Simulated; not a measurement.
# Straining SiO2 (Cristobalite): density functionals against G0W0, part 3 of 3

Wanted: gap changes of SiO2 (Cristobalite) under several strains (per length; ions relaxed at each).

A semilocal functional, HSE06 and G0W0, plane waves, PAW. Known limits of the many-body steps: not at the basis limit; coarse k mesh.

So far. Step 20 (Biaxial in xy +1.5 %: G0W0): The gap on the mesh goes from 5.54 eV to 8.52 eV, a correction of +2.97 eV. Between the two edge states, bare exchange in place of the xc potential would open the gap by 10.23 eV, and correlation takes back 7.25 eV. Step 21 (Biaxial in xy +1.5 %: HSE06): The gap stands +1.79 eV against PBE.

The database entry behind the starting cell lists a temperature of 340 K, so it need not match the best structure at ambient conditions.

## Step 23: Uniaxial along x -3.0 %: PBE

input.yaml

```yaml
crystal:
  lattice:
    - [4.83254, 0.0, 0.0]
    - [0.0, 4.982, 0.0]
    - [0.0, 0.0, 6.963]
  atoms:
    - { symbol: Si, position: [0.3139872338, 0.3030076442, 0.0012830061] }
    - { symbol: Si, position: [0.1860127662, 0.8030076442, 0.2487169939] }
    - { symbol: Si, position: [0.6860127662, 0.6969923558, 0.5012830061] }
    - { symbol: Si, position: [0.8139872338, 0.1969923558, 0.7487169939] }
    - { symbol: O, position: [0.239576223, 0.1115286611, 0.1830158752] }
    - { symbol: O, position: [0.3630522949, 0.7319662536, 0.4410317371] }
    - { symbol: O, position: [0.760423777, 0.8884713389, 0.6830158752] }
    - { symbol: O, position: [0.6369477051, 0.2680337464, 0.9410317371] }
    - { symbol: O, position: [0.739576223, 0.3884713389, 0.5669841248] }
    - { symbol: O, position: [0.8630522949, 0.7680337464, 0.3089682629] }
    - { symbol: O, position: [0.260423777, 0.6115286611, 0.0669841248] }
    - { symbol: O, position: [0.1369477051, 0.2319662536, 0.8089682629] }
kpoints:
  mp_grid: { grid: [6, 6, 4] }
  band_path:
    path:
      - [0.0, 0.0, 0.0]
      - [0.0, 0.5, 0.0]
      - [0.5, 0.5, 0.0]
      - [0.0, 0.0, 0.5]
      - [0.0, 0.5, 0.5]
      - [0.5, 0.5, 0.5]
    npoints: 1
hamiltonian:
  xc: pbe
  pseudopotentials: { kind: paw, paw: { folder: soft_1 } }
scf:
  occupations: { method: fermi_dirac, width: 0.02 }
  n_extra_bands: 8
output:
  eigenvalues: true
  forces: true
  stress: true
```

The run is started by

```bash
dft run input.yaml --threads 2 --pin off --max-ram 73728MiB --backend cuda --events-out ev --progress --plain --runs-dir out --devices 1 --max-vram 13GiB
```

Run time: 12 s. Hardware: 1 × NVIDIA H100 80GB HBM3 (shared by 6 runs) with 2 threads of AMD EPYC 7R13 (Zen 3), shared host; peak memory 0.97 GiB; 15 s of CPU time.

Numbers from this step:

```yaml
pressure: 1.743 GPa
gap: 5.680 eV
valence_top_at: Γ
conduction_bottom_at: Γ
least_direct_gap: 5.680 eV
```

The gap is direct, at Γ.

## Step 24: Uniaxial along x -3.0 %: G0W0

This step: G0W0 on PBE, plane waves, PAW; PAW set soft_1.

Edit input.yaml of step 23 so:

```diff
@@ -19,12 +19,3 @@
 kpoints:
-  mp_grid: { grid: [6, 6, 4] }
-  band_path:
-    path:
-      - [0.0, 0.0, 0.0]
-      - [0.0, 0.5, 0.0]
-      - [0.5, 0.5, 0.0]
-      - [0.0, 0.0, 0.5]
-      - [0.0, 0.5, 0.5]
-      - [0.5, 0.5, 0.5]
-    npoints: 1
+  mp_grid: { grid: [4, 4, 2] }
 hamiltonian:
@@ -33,7 +24,8 @@
 scf:
-  occupations: { method: fermi_dirac, width: 0.02 }
-  n_extra_bands: 8
-output:
-  eigenvalues: true
-  forces: true
-  stress: true
+  occupations: { method: fixed }
+gw:
+  n_empty_bands: 650
+  ecut_chi: 140
+  qp_bands: [v4, c4]
+  qp_kpoints: band_edges
+  screening: { model: contour_deformation }
```

Elapsed: 59 s, on 1 × NVIDIA H100 80GB HBM3 (shared by 6 runs) with 2 threads; peak memory 3 GiB; 97 s of CPU time.

This step gave:

| Property | Result |
| --- | --- |
| bands summed | 682 |
| RPA ε∞ on this mesh (eigenvalues) | 2.236, 2.243, 2.243 |
| plane waves in the screening matrix | 641 |
| G0W0 gap on the mesh | 8.642 eV |
| k of the valence top | 0, 0, 0 |
| k of the conduction bottom | 0, 0, 0 |
| starting gap on the mesh | 5.680 eV |
| least direct G0W0 gap on the computed points | 8.642 eV |

The gap on the mesh goes from 5.68 eV to 8.64 eV, a correction of +2.96 eV. Between the two edge states, bare exchange in place of the xc potential would open the gap by 10.35 eV, and correlation takes back 7.39 eV.

## Step 25: Uniaxial along x -3.0 %: HSE06

This step: DFT, HSE06, plane waves, PAW; PAW set soft_1.

Edit input.yaml of step 24 so:

```diff
@@ -20,4 +20,13 @@
   mp_grid: { grid: [4, 4, 2] }
+  band_path:
+    path:
+      - [0.0, 0.0, 0.0]
+      - [0.0, 0.5, 0.0]
+      - [0.5, 0.5, 0.0]
+      - [0.0, 0.0, 0.5]
+      - [0.0, 0.5, 0.5]
+      - [0.5, 0.5, 0.5]
+    npoints: 1
 hamiltonian:
-  xc: pbe
+  xc: hse06
   pseudopotentials: { kind: paw, paw: { folder: soft_1 } }
@@ -25,7 +34,4 @@
   occupations: { method: fixed }
-gw:
-  n_empty_bands: 650
-  ecut_chi: 140
-  qp_bands: [v4, c4]
-  qp_kpoints: band_edges
-  screening: { model: contour_deformation }
+  n_extra_bands: 8
+output:
+  eigenvalues: true
```

Elapsed: 28 s, on 1 × NVIDIA H100 80GB HBM3 (shared by 6 runs) with 2 threads; peak memory 1.4 GiB; 36 s of CPU time.

This step gave:

```
gap                  : 7.490 eV
valence top at       : Γ
conduction bottom at : Γ
least direct gap     : 7.490 eV
```

The gap stands +1.81 eV against PBE.

## Step 26: Gaps under strain

Gaps in eV; G0W0 is the start's gap plus the shift on one mesh and one count of bands for all cells.

```tsv
strain	PBE	G0W0@PBE	HSE06	change, PBE	change, G0W0@PBE	change, HSE06
unstrained	5.61	8.58	7.41	-	-	-
hydrostatic +4.0 %	5.42	8.40	7.18	−0.191	−0.185	−0.235
hydrostatic -4.0 %	5.79	8.74	7.64	+0.181	+0.162	+0.229
uniaxial along z -1.5 %	5.62	8.59	7.43	+0.005	+0.008	+0.013
biaxial in xy +1.5 %	5.54	8.52	7.33	−0.068	−0.063	−0.078
uniaxial along x -3.0 %	5.68	8.64	7.49	+0.067	+0.061	+0.078
```

## Step 27: Summary of results

| Property | Result |
| --- | --- |
| unstrained | PBE 5.61, G0W0@PBE 8.58, HSE06 7.41 eV |
| hydrostatic +4.0 % | PBE 5.42, G0W0@PBE 8.40, HSE06 7.18 eV |
| hydrostatic -4.0 % | PBE 5.79, G0W0@PBE 8.74, HSE06 7.64 eV |
| uniaxial along z -1.5 % | PBE 5.62, G0W0@PBE 8.59, HSE06 7.43 eV |
| biaxial in xy +1.5 % | PBE 5.54, G0W0@PBE 8.52, HSE06 7.33 eV |
| uniaxial along x -3.0 % | PBE 5.68, G0W0@PBE 8.64, HSE06 7.49 eV |

Hydrostatic +4.0 %: the G0W0@PBE gap changes by −0.18 eV. Hydrostatic -4.0 %: the G0W0@PBE gap changes by +0.16 eV. Uniaxial along z -1.5 %: the G0W0@PBE gap changes by under 0.03 eV, which these settings can't resolve. Biaxial in xy +1.5 %: the G0W0@PBE gap changes by −0.06 eV. The slope for hydrostatic strain is −0.043 eV for each per cent, between hydrostatic -4.0 % and hydrostatic +4.0 %. The slope for biaxial xy strain is −0.042 eV for each per cent, between unstrained and biaxial in xy +1.5 %. The slope for uniaxial x strain is −0.020 eV for each per cent, between uniaxial along x -3.0 % and unstrained. PBE misses the unstrained G0W0@PBE gap by −2.97 eV but its changes by 0.019 eV at most. HSE06 misses the unstrained G0W0@PBE gap by −1.17 eV but its changes by 0.067 eV at most. Levels are read on the mesh, at the zone's corners and at the band edges found on the unstrained path, so a valley that moves off them is missed. The count of screening plane waves jumps between cells, which leaves noise of a few hundredths of an eV in G0W0. The 4×4×2 mesh is coarse for this cell (its supercell is 14 Å along the shortest edge). The RPA ε∞ on it, from the PBE start, is 2.20 and 2.21; such meshes misread the long-range screening, most where the gap is narrow.

[Paths, hosts, dates, memory and timing lines, banners, echoed tables and standing remarks are left out of the program output.]

[Logs are printed without paths, hosts, clocks, repeated set-up lines and the standing remarks that a program may print on its own settings, such as how far it seeks lower states.]

[Runs of the session that timed out or met a known fault of the program may be left out.]

[Cells called generated may have been cut or substituted from an entry of the Crystallography Open Database or the Materials Project.]

[Hosts, paths, dates, database ids (printed as entryN), source tags and the programs' standing remarks are cut or masked in the printed files.]
